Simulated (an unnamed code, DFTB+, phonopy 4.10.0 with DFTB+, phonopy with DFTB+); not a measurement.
# Lithium (Im-3m): cheap methods against DFT phonons

Wanted: phonons of Lithium (Im-3m) from tight binding beside DFT.

Calculated with the unnamed code; DFT LDA, scalar-relativistic, plane waves, PAW (first level).

This is a report of a sequence of runs, with most program output left out.

### 1. Starting point

Symmetry: Im-3m, No. 229, cubic system. Conventional cell: a = 3.509 Å, b = 3.509 Å, c = 3.509 Å, α = 90.00°, β = 90.00°, γ = 90.00°. Li has 8 Li at 3.04 Å nearest.

### 2. A first look

A cheap run with smearing and empty bands tells whether the crystal has a gap, which sets the smearing width and the k meshes later on.

input.yaml

```yaml
crystal:
  lattice:
    - [1.75465, 1.75465, 1.75465]
    - [-1.75465, 1.75465, 1.75465]
    - [-1.75465, -1.75465, 1.75465]
  atoms:
    - { symbol: Li, position: [0.0, 0.0, 0.0] }
kpoints:
  mp_grid: { grid: [8, 8, 8] }
hamiltonian:
  xc: lda
scf:
  occupations: { method: gaussian, width: 0.1 }
output:
  forces: true
  stress: true
  eigenvalues: true
```

The run is started by

```bash
$ dft run input.yaml --threads 2 --pin off --max-ram 5120MiB --backend cpu --events-out ev --progress --plain --runs-dir out
```

It took 0.42 s on 2 threads of Intel Xeon Platinum 8259CL at 2.50GHz (Skylake/Cascade Lake), shared host; peak memory 0.29 GiB; 0.64 s of CPU time.

Worked out from the results:

* pressure: -1.512 GPa
* volume per atom: 21.61 Å³
* gap on the k-mesh: 0 eV

No gap opens on this mesh, so smearing is kept; the start stands at -1.5 GPa.

### 3. Relaxation

Harmonic phonons need atoms free of forces, and the cell at zero pressure is wanted, so the reference level first brings cell and atoms to rest.

input.yaml, the sections that differ from step 2:

```yaml
kpoints:
  mp_grid: { grid: [14, 14, 14] }
output:
  forces: true
  stress: true
  eigenvalues: true
  write_density: true
  write_potential: true
  elf: true
  volumetric_format: npy
relax:
  adjacent_minimum: "off"
  f_tol: 0.005
  max_steps: 80
  cell: { stress_tol: 0.05 }
# crystal, hamiltonian, scf: as in step 2
```

Wall time 4.4 s (2 threads); peak memory 0.33 GiB.

The steps of the relaxation:

| step | energy less that of the first step (eV) | largest force component (eV/Å) | pressure (GPa) | volume (Å³) |
| --- | --- | --- | --- | --- |
| 1 | 0.0000 | 0.0000 | -1.54 | 21.61 |
| 2 | -0.0088 | 0.0000 | -0.98 | 20.50 |
| 3 | -0.0134 | 0.0000 | 0.19 | 18.81 |
| 4 | -0.0136 | 0.0000 | 0.01 | 19.03 |
| 5* | -0.0135 | 0.0000 | 0.01 | 19.03 |

Relaxation steps marked * repeat the geometry before them on a plane-wave basis chosen anew for their cell, so energy and pressure can jump there.

| conventional cell, symmetrised | before | after | change |
| --- | --- | --- | --- |
| a (Å) | 3.509 | 3.364 | -4.2 % |
| b (Å) | 3.509 | 3.364 | -4.2 % |
| c (Å) | 3.509 | 3.364 | -4.2 % |
| volume (Å³/atom) | 21.61 | 19.03 | -12.0 % |

The relaxed structure:

```xyz
1
Lattice="1.6818 1.6818 1.6818 -1.6818 1.6818 1.6818 -1.6818 -1.6818 1.6818" Properties=species:S:1:pos:R:3 pbc="T T T"
Li    0.0000    0.0000    0.0000
```

Worked out from the results:

```yaml
pressure: 0.01395 GPa
volume_per_atom: 19.03 Å³
```

### 4. Relaxation

The relaxed cell has no gap, so the search is taken up again with smearing on a denser mesh.

input.yaml, the sections that differ from step 3:

```yaml
crystal:
  lattice:
    - [1.6817515249, 1.6817515249, 1.6817515249]
    - [-1.6817515249, 1.6817515249, 1.6817515249]
    - [-1.6817515249, -1.6817515249, 1.6817515249]
  atoms:
    - { symbol: Li, position: [0.0, 0.0, 0.0] }
kpoints:
  mp_grid: { grid: [16, 16, 16] }
# hamiltonian, scf, output, relax: as in step 3
```

Wall time 2.2 s (2 threads); peak memory 0.34 GiB.

Little changed from the start: no atom moved by 0.005 Å and no cell edge by 0.1 %.

Worked out from the results:

- pressure: -0.002165 GPa

### 5. Tight relaxation

Linear response wants forces and stress near zero, so the relaxation is tightened. Mesh or smearing change with it, which can move the cell a little.

input.yaml, the sections that differ from step 4:

```yaml
scf:
  occupations: { method: methfessel_paxton, width: 0.15 }
relax:
  adjacent_minimum: "off"
  f_tol: 0.001
  max_steps: 60
  cell: { stress_tol: 0.01 }
# crystal, kpoints, hamiltonian, output: as in step 4
```

It took 1.9 s on 2 threads; peak memory 0.32 GiB.

Little changed from the start: no atom moved by 0.005 Å and no cell edge by 0.1 %.

Worked out from the results:

```
pressure : -0.001716 GPa
```

The pressure is down to 0.002 GPa, small enough for phonons.

### 6. Reference phonons by linear response

Linear response needs no supercell and no finite shift, so it serves as the reference.

input.yaml, the sections that differ from step 5:

```yaml
output:
  eigenvalues: true
phonons:
  method: dfpt
  qmesh: [4, 4, 4]
  temperatures: { t_max: 1000, t_step: 50 }
  qpath:
    path:
      - [[0.0, 0.0, 0.0], [0.5, 0.5, -0.5], [0.5, 0.0, -0.5], [0.0, 0.0, 0.0], [0.75, 0.25, -0.25], [0.5, 0.5, -0.5]]
      - [[0.75, 0.25, -0.25], [0.5, 0.0, -0.5]]
    npoints: 12
# crystal, kpoints, hamiltonian, scf: as in step 5
# relax: removed
```

The job ended after 78 s (2 threads; peak memory 1.1 GiB).

Worked out from the results:

- sum-rule residual before enforcement: 3.03e-5 eV/Å²
- lowest frequency on the path: -21.37 cm⁻¹
- share of modes beyond 3i cm⁻¹ on the dense interpolated mesh: 0.0017
- lowest mode on the q mesh (acoustic ones at the zone centre apart): 23.54 cm⁻¹

Frequencies (cm⁻¹) at each irreducible wavevector; negative means imaginary. Frequencies by wavevector:

| q (fractions) | star | mode 1 | mode 2 | mode 3 |
| --- | --- | --- | --- | --- |
| 0 0 0 | 1 | 0 | 0 | 0 |
| 0 0 0.25 | 12 | 23.54 | 132.3 | 233.6 |
| 0 0 -0.5 | 6 | 24.61 | 180.5 | 332.2 |
| 0 0.25 -0.5 | 24 | 127.5 | 258.9 | 311.1 |
| 0.25 0.25 0.25 | 6 | 220.1 | 230.7 | 230.7 |
| 0.25 0.25 -0.5 | 12 | 223.6 | 291.4 | 324.5 |
| 0.25 -0.25 0.25 | 2 | 274 | 274 | 274 |
| -0.5 -0.5 -0.5 | 1 | 343.5 | 343.5 | 343.5 |

The lowest mode on the 4×4×4 mesh, acoustic ones at Γ apart, lies at 24 cm⁻¹. Between the solved points the interpolation dips to 21i cm⁻¹, which a larger supercell would have to confirm.

### 7. Displaced cells, DFTB+ GFN1-xTB

Moving one atom of a 4×4×4 supercell by 0.03 Å and reading all forces gives a row of force constants; symmetry keeps the number of cells small. Extended tight binding keeps a minimal basis and fitted matrix elements, to save cost against DFT; its parameters were fitted to molecules.

This step: GFN1-xTB tight binding, periodic (DFTB+ 25.1).

forces.py

```python
import os
import numpy as np
from ase.io import read, write
from ase.units import Rydberg
from ase.calculators.dftb import Dftb
from glob import glob

def calculator(label):
    return Dftb(label=label, directory=label, kpts={'size': (4, 4, 4), 'gamma': True}, Hamiltonian_='xTB', Hamiltonian_Method='GFN1-xTB', Hamiltonian_SCCTolerance=1e-8, Hamiltonian_MaxSCCIterations=200, Hamiltonian_Filling='Fermi { Temperature [K] = 1160 }', Hamiltonian_Mixer='Broyden { MixingParameter = 0.1 }')

forces = []
for name in sorted(glob('POSCAR-*')):
    atoms = read(name, format='vasp')
    atoms.calc = calculator(name.replace('POSCAR', 'disp'))
    forces.append(atoms.get_forces())
    print(name, 'energy', round(atoms.get_potential_energy(), 6), 'eV  largest force', round(float(abs(forces[-1]).max()), 5), 'eV/A', flush=True)
np.save('forces.npy', np.array(forces))
```

POSCAR

```
Li
 1.0000000000000000
     1.6817515248999999    1.6817515248999999    1.6817515248999999
    -1.6817515248999999    1.6817515248999999    1.6817515248999999
    -1.6817515248999999   -1.6817515248999999    1.6817515248999999
 Li 
   1
Direct
  0.0000000000000000  0.0000000000000000  0.0000000000000000
```

displace.py

```python
import phonopy
from phonopy.interface.calculator import read_crystal_structure, write_supercells_with_displacements
cell, info = read_crystal_structure('POSCAR', interface_mode='vasp')
ph = phonopy.Phonopy(cell, supercell_matrix=[4, 4, 4], primitive_matrix='P')
ph.generate_displacements(distance=0.03)
write_supercells_with_displacements('vasp', ph.supercell, ph.supercells_with_displacements)
ph.save('phonopy_disp.yaml')
print(len(ph.supercells_with_displacements), 'displaced supercells of', len(ph.supercell), 'atoms')
```

The run is started by

```bash
$ python displace.py
$ OMP_NUM_THREADS=2 python forces.py
```

The largest force component is 0.0085 eV/Å.

### 8. Force constants by phonopy, DFTB+ GFN1-xTB

Forces over shifts give the constants, symmetry fills in the rest, and the drift of the forces is removed so that the acoustic modes vanish at Γ. Only wavevectors that fit the supercell are exact.

phonons.py

```python
import numpy as np
import phonopy

ph = phonopy.load('phonopy_disp.yaml', produce_fc=False, is_nac=False)
f = np.load('forces.npy')
ph.forces = f - f.mean(axis=1, keepdims=True)
ph.produce_force_constants()
ph.symmetrize_force_constants()
ph.run_mesh([4, 4, 4], is_gamma_center=True)
m = ph.get_mesh_dict()
for q, w, x in zip(m['qpoints'], m['weights'], m['frequencies']):
    print('q', np.round(q, 4), 'weight', w, 'THz', np.round(x, 3))
ph.run_mesh([15, 15, 15], is_gamma_center=True)
ph.run_thermal_properties(temperatures=[100, 300], cutoff_frequency=0.05)
for t, F, S, C in zip(*ph.thermal_properties.thermal_properties):
    print(f'T {t:.0f} K  F {F:.3f} kJ/mol  S {S:.3f} J/K/mol  Cv {C:.3f} J/K/mol')
```

The run is started by

```bash
$ python phonons.py
```

Numbers from this step:

```yaml
share_of_modes_beyond_3i_cm_minus1_on_the_dense_interpolated_mesh: 0.0311
lowest_frequency_on_the_path: -48.98 cm⁻¹
lowest_mode_on_the_q_mesh_acoustic_ones_at_the_zone_centre_apart: -48.98 cm⁻¹
```

Frequencies (cm⁻¹) at each irreducible wavevector; negative means imaginary. Frequencies by wavevector:

| q (fractions) | star | mode 1 | mode 2 | mode 3 |
| --- | --- | --- | --- | --- |
| 0 0 0 | 1 | 0 | 0 | 0 |
| 0.25 0 0 | 12 | -26.88 | 76.86 | 179.6 |
| -0.5 0 0 | 6 | -48.98 | 99.77 | 194.6 |
| 0.5 0.25 0 | 24 | 67.03 | 132.6 | 198.3 |
| 0.25 0.25 0.25 | 6 | 130.7 | 130.7 | 168.9 |
| -0.5 0.25 0.25 | 12 | 121.8 | 159.6 | 186.7 |
| 0.25 -0.25 0.25 | 2 | 138.5 | 138.5 | 138.5 |
| -0.5 -0.5 -0.5 | 1 | 179.5 | 179.5 | 179.5 |

Phonopy, no LO-TO term. Phonon branches along the path, in cm⁻¹:

| point | branch 1 | branch 2 | branch 3 |
| --- | --- | --- | --- |
| Γ | 0 | 0 | 0 |
| halfway | 131 | 131 | 169 |
| H | 180 | 180 | 180 |
| halfway | 122 | 160 | 187 |
| N | -49 | 100 | 195 |
| halfway | -27 | 77 | 180 |
| Γ | 0 | 0 | 0 |
| halfway | 69 | 69 | 201 |
| P | 138 | 138 | 138 |
| halfway | 95 | 179 | 179 |
| H | 180 | 180 | 180 |
| jump to P | 138 | 138 | 138 |
| halfway | 76 | 127 | 189 |
| N | -49 | 100 | 195 |

The thermal lines of the log leave the imaginary modes out and are not taken as results.

The top of the spectrum, reached at another wavevector, goes from 344 cm⁻¹ in the first level to 205 cm⁻¹ in the same cell, which was relaxed with LDA and not with GFN1-xTB. An imaginary mode of 49i cm⁻¹ appears.

### 9. The two compared: unnamed-code LDA and DFTB+ GFN1-xTB

Modes are matched by rank at each shared wavevector, so modes of unlike symmetry can be paired where their order differs.

Worked out from the results:

```yaml
root_mean_square_difference: 114.7 cm⁻¹
largest_difference: 164.0 cm⁻¹
root_mean_square_difference_on_the_path: 110.8 cm⁻¹
largest_difference_on_the_path: 164 cm⁻¹
```

The 12 of 21 modes that differ most. Frequencies side by side:

| q (reciprocal lattice) | mode | unnamed-code LDA (cm⁻¹) | DFTB+ GFN1-xTB (cm⁻¹) |
| --- | --- | --- | --- |
| 0 0 -0.5 | 3 | 332.2 | 194.6 |
| 0 0.25 -0.5 | 2 | 258.9 | 132.6 |
| 0 0.25 -0.5 | 3 | 311.1 | 198.3 |
| 0.25 0.25 -0.5 | 1 | 223.6 | 121.8 |
| 0.25 0.25 -0.5 | 2 | 291.4 | 159.6 |
| 0.25 0.25 -0.5 | 3 | 324.5 | 186.7 |
| 0.25 -0.25 0.25 | 1 | 274 | 138.5 |
| 0.25 -0.25 0.25 | 2 | 274 | 138.5 |
| 0.25 -0.25 0.25 | 3 | 274 | 138.5 |
| -0.5 -0.5 -0.5 | 1 | 343.5 | 179.5 |
| -0.5 -0.5 -0.5 | 2 | 343.5 | 179.5 |
| -0.5 -0.5 -0.5 | 3 | 343.5 | 179.5 |

Lines: unnamed-code LDA. Phonon branches along the path, in cm⁻¹:

| point | branch 1 | branch 2 | branch 3 |
| --- | --- | --- | --- |
| Γ | 0 | 0 | 0 |
| halfway | 220 | 231 | 231 |
| H | 344 | 344 | 344 |
| halfway | 224 | 291 | 324 |
| N | 25 | 180 | 332 |
| halfway | 24 | 132 | 234 |
| Γ | 0 | 0 | 0 |
| halfway | 148 | 148 | 264 |
| P | 274 | 274 | 274 |
| halfway | 169 | 316 | 316 |
| H | 344 | 344 | 344 |
| P | 274 | 274 | 274 |
| halfway | 168 | 241 | 329 |
| N | 25 | 180 | 332 |

The same for DFTB+ GFN1-xTB:

| point | branch 1 | branch 2 | branch 3 |
| --- | --- | --- | --- |
| Γ | 0 | 0 | 0 |
| H | 180 | 180 | 180 |
| N | -49 | 100 | 195 |
| Γ | 0 | 0 | 0 |
| P | 138 | 138 | 138 |
| H | 180 | 180 | 180 |
| P | 138 | 138 | 138 |
| N | -49 | 100 | 195 |

Differences on the mesh leave out the acoustic modes at Γ and count each listed wavevector once.

The largest difference on the solved modes is 164.0 cm⁻¹, 48 % of the first level's highest frequency, between 344 and 180 cm⁻¹ as paired by rank.

### 10. Relaxing the cell, DFTB+ GFN1-xTB

A level has its own equilibrium cell, which is sought here; levels that aren't relaxed below take the first one's cell. 

relax.py

```python
import os
import numpy as np
from ase.io import read, write
from ase.units import Rydberg
from ase.calculators.dftb import Dftb
from ase.constraints import FixSymmetry
from ase.optimize import BFGS
from ase.filters import FrechetCellFilter

def calculator(label):
    return Dftb(label=label, directory=label, kpts={'size': (16, 16, 16), 'gamma': True}, Hamiltonian_='xTB', Hamiltonian_Method='GFN1-xTB', Hamiltonian_SCCTolerance=1e-8, Hamiltonian_MaxSCCIterations=200, Hamiltonian_Filling='Fermi { Temperature [K] = 1160 }', Hamiltonian_Mixer='Broyden { MixingParameter = 0.1 }')

atoms = read('POSCAR')
atoms.set_constraint(FixSymmetry(atoms))
atoms.calc = calculator('relax')
opt = BFGS(FrechetCellFilter(atoms), trajectory='relax.traj')
if not opt.run(fmax=0.002, steps=60):
    raise RuntimeError('relaxation not converged')
print('cell', atoms.cell.cellpar().round(4), 'volume per atom', round(atoms.get_volume() / len(atoms), 4))
atoms.set_constraint()
if not os.environ.get('OMPI_COMM_WORLD_RANK', '0').strip('0'):
    write('POSCAR_relaxed', atoms, format='vasp', direct=True, parallel=False)
```

POSCAR is that of step 7.

The run is started by

```bash
$ OMP_NUM_THREADS=2 python relax.py
```

Relaxation path:

| step | energy less that of the first step (eV) | volume (Å³) |
| --- | --- | --- |
| 1 | 0.0000 | 19.03 |
| 2 | -0.0379 | 19.83 |
| 3 | -0.2454 | 29.61 |
| 4 | -0.2631 | 33.96 |
| 5 | -0.2639 | 35.29 |
| 6 | -0.2639 | 35.56 |

| cell as run | before | after | change |
| --- | --- | --- | --- |
| a (Å) | 2.913 | 3.588 | +23.2 % |
| b (Å) | 2.913 | 3.588 | +23.2 % |
| c (Å) | 2.913 | 3.588 | +23.2 % |
| volume (Å³/atom) | 19.03 | 35.56 | +86.9 % |

The relaxed structure:

```
Li
1.0
     2.07156    2.07156    2.07156
    -2.07156    2.07156    2.07156
    -2.07156   -2.07156    2.07156
Li
1
Direct
  0.00000 0.00000 0.00000
```

Worked out from the results:

| Quantity | Value |
| --- | --- |
| volume per atom | 35.56 Å³ |

Its volume is 86.9 % above that of the first level.

### 11. Displaced cells, DFTB+ GFN1-xTB (own cell)

forces.py is that of step 7.

POSCAR

```
Li
 1.0000000000000000
     2.0715642000000010    2.0715642000000001    2.0715642000000019
    -2.0715642000000014    2.0715642000000023    2.0715642000000005
    -2.0715641999999992   -2.0715642000000019    2.0715642000000019
 Li 
   1
Direct
  0.0000000000000000 -0.0000000000000000 -0.0000000000000000
```

displace.py is that of step 7.

The run is started by

```bash
$ python displace.py
$ OMP_NUM_THREADS=2 python forces.py
```

The largest force component is 8.2e-4 eV/Å; forces this small want a tight SCF.

### 12. From forces to phonons, DFTB+ GFN1-xTB (own cell)

phonons.py is that of step 8.

The run is started by

```bash
$ python phonons.py
```

Numbers from this step:

```
share of modes beyond 3i cm⁻¹ on the dense interpolated mesh       : 0.2444
lowest frequency on the path                                       : -35.12 cm⁻¹
lowest mode on the q mesh (acoustic ones at the zone centre apart) : -35.11 cm⁻¹
```

Frequencies (cm⁻¹) at each irreducible wavevector; negative means imaginary. Frequencies by wavevector:

| q (fractions) | star | mode 1 | mode 2 | mode 3 |
| --- | --- | --- | --- | --- |
| 0 0 0 | 1 | 0 | 0 | 0 |
| 0.25 0 0 | 12 | -21.89 | -9.39 | 73.72 |
| -0.5 0 0 | 6 | -35.11 | -26.01 | 41.44 |
| 0.5 0.25 0 | 24 | 10.11 | 44.97 | 68.49 |
| 0.25 0.25 0.25 | 6 | 43.92 | 52.25 | 52.25 |
| -0.5 0.25 0.25 | 12 | -20.63 | 45.69 | 65.12 |
| 0.25 -0.25 0.25 | 2 | 37.35 | 37.35 | 37.35 |
| -0.5 -0.5 -0.5 | 1 | 68.08 | 68.08 | 68.08 |

Phonopy, no LO-TO term. The phonon branches at the labelled points (cm⁻¹):

| point | branch 1 | branch 2 | branch 3 |
| --- | --- | --- | --- |
| Γ | 0 | 0 | 0 |
| halfway | 44 | 52 | 52 |
| H | 68 | 68 | 68 |
| halfway | -21 | 46 | 65 |
| N | -35 | -26 | 41 |
| halfway | -22 | -9 | 74 |
| Γ | 0 | 0 | 0 |
| halfway | 21 | 21 | 83 |
| P | 37 | 37 | 37 |
| halfway | -10 | 57 | 57 |
| H | 68 | 68 | 68 |
| jump to P | 37 | 37 | 37 |
| halfway | 24 | 34 | 57 |
| N | -35 | -26 | 41 |

The thermal lines of the log leave the imaginary modes out and are not taken as results.

The top of the spectrum, reached at another wavevector, goes from 344 cm⁻¹ in the first level to 83 cm⁻¹, in a cell 86.9 % larger, which alone would push it that way. An imaginary mode of 35i cm⁻¹ appears.

### 13. The two compared: unnamed-code LDA and DFTB+ GFN1-xTB (own cell)

Modes are paired by rank here, not by symmetry.

Worked out from the results:

```
root-mean-square difference             : 215.4 cm⁻¹
largest difference                      : 290.8 cm⁻¹
root-mean-square difference on the path : 206.5 cm⁻¹
largest difference on the path          : 307.9 cm⁻¹
```

The 12 of 21 modes that differ most. Frequencies side by side:

| q (reciprocal lattice) | mode | unnamed-code LDA (cm⁻¹) | DFTB+ GFN1-xTB (own cell) (cm⁻¹) |
| --- | --- | --- | --- |
| 0 0 -0.5 | 3 | 332.2 | 41.44 |
| 0 0.25 -0.5 | 2 | 258.9 | 44.97 |
| 0 0.25 -0.5 | 3 | 311.1 | 68.49 |
| 0.25 0.25 -0.5 | 1 | 223.6 | -20.63 |
| 0.25 0.25 -0.5 | 2 | 291.4 | 45.69 |
| 0.25 0.25 -0.5 | 3 | 324.5 | 65.12 |
| 0.25 -0.25 0.25 | 1 | 274 | 37.35 |
| 0.25 -0.25 0.25 | 2 | 274 | 37.35 |
| 0.25 -0.25 0.25 | 3 | 274 | 37.35 |
| -0.5 -0.5 -0.5 | 1 | 343.5 | 68.08 |
| -0.5 -0.5 -0.5 | 2 | 343.5 | 68.08 |
| -0.5 -0.5 -0.5 | 3 | 343.5 | 68.08 |

Lines: unnamed-code LDA. The phonon branches at the labelled points (cm⁻¹):

(Unchanged from step 9.)

The same for DFTB+ GFN1-xTB (own cell):

| point | branch 1 | branch 2 | branch 3 |
| --- | --- | --- | --- |
| Γ | 0 | 0 | 0 |
| H | 68 | 68 | 68 |
| N | -35 | -26 | 41 |
| Γ | 0 | 0 | 0 |
| P | 37 | 37 | 37 |
| H | 68 | 68 | 68 |
| P | 37 | 37 | 37 |
| N | -35 | -26 | 41 |

Differences on the mesh leave out the acoustic modes at Γ and count each listed wavevector once.

The largest difference on the solved modes is 290.8 cm⁻¹, 85 % of the first level's highest frequency, between 332 and 41 cm⁻¹ as paired by rank.

### 14. Forces on displaced supercells, DFTB+ GFN2-xTB

Extended tight binding keeps a minimal basis and fitted matrix elements, to save cost against DFT; its parameters were fitted to molecules.

This step: GFN2-xTB tight binding, periodic (DFTB+ 25.1).

Changes to forces.py since step 11:

```diff
@@ -8,3 +8,3 @@
 def calculator(label):
-    return Dftb(label=label, directory=label, kpts={'size': (4, 4, 4), 'gamma': True}, Hamiltonian_='xTB', Hamiltonian_Method='GFN1-xTB', Hamiltonian_SCCTolerance=1e-8, Hamiltonian_MaxSCCIterations=200, Hamiltonian_Filling='Fermi { Temperature [K] = 1160 }', Hamiltonian_Mixer='Broyden { MixingParameter = 0.1 }')
+    return Dftb(label=label, directory=label, kpts={'size': (4, 4, 4), 'gamma': True}, Hamiltonian_='xTB', Hamiltonian_Method='GFN2-xTB', Hamiltonian_SCCTolerance=1e-8, Hamiltonian_MaxSCCIterations=200, Hamiltonian_Filling='Fermi { Temperature [K] = 1160 }', Hamiltonian_Mixer='Broyden { MixingParameter = 0.1 }')
```

POSCAR

```
Li
 1.0000000000000000
     1.6817515248999999    1.6817515248999999    1.6817515248999999
    -1.6817515248999999    1.6817515248999999    1.6817515248999999
    -1.6817515248999999   -1.6817515248999999    1.6817515248999999
 Li 
   1
Direct
  0.0000000000000000  0.0000000000000000  0.0000000000000000
```

displace.py is that of step 11.

The run is started by

```bash
$ python displace.py
$ OMP_NUM_THREADS=2 python forces.py
```

The largest force component is 0.019 eV/Å.

(Continued in part 2 of 2.)

[Host names and launcher messages were left out of these logs when they were recorded.]

[Logs are printed without paths, hosts, clocks, repeated set-up lines and the standing remarks that a program may print on its own settings, such as how far it seeks lower states.]

[Hosts, paths, dates, database ids (printed as entryN), source tags and the programs' standing remarks are cut or masked in the printed files.]
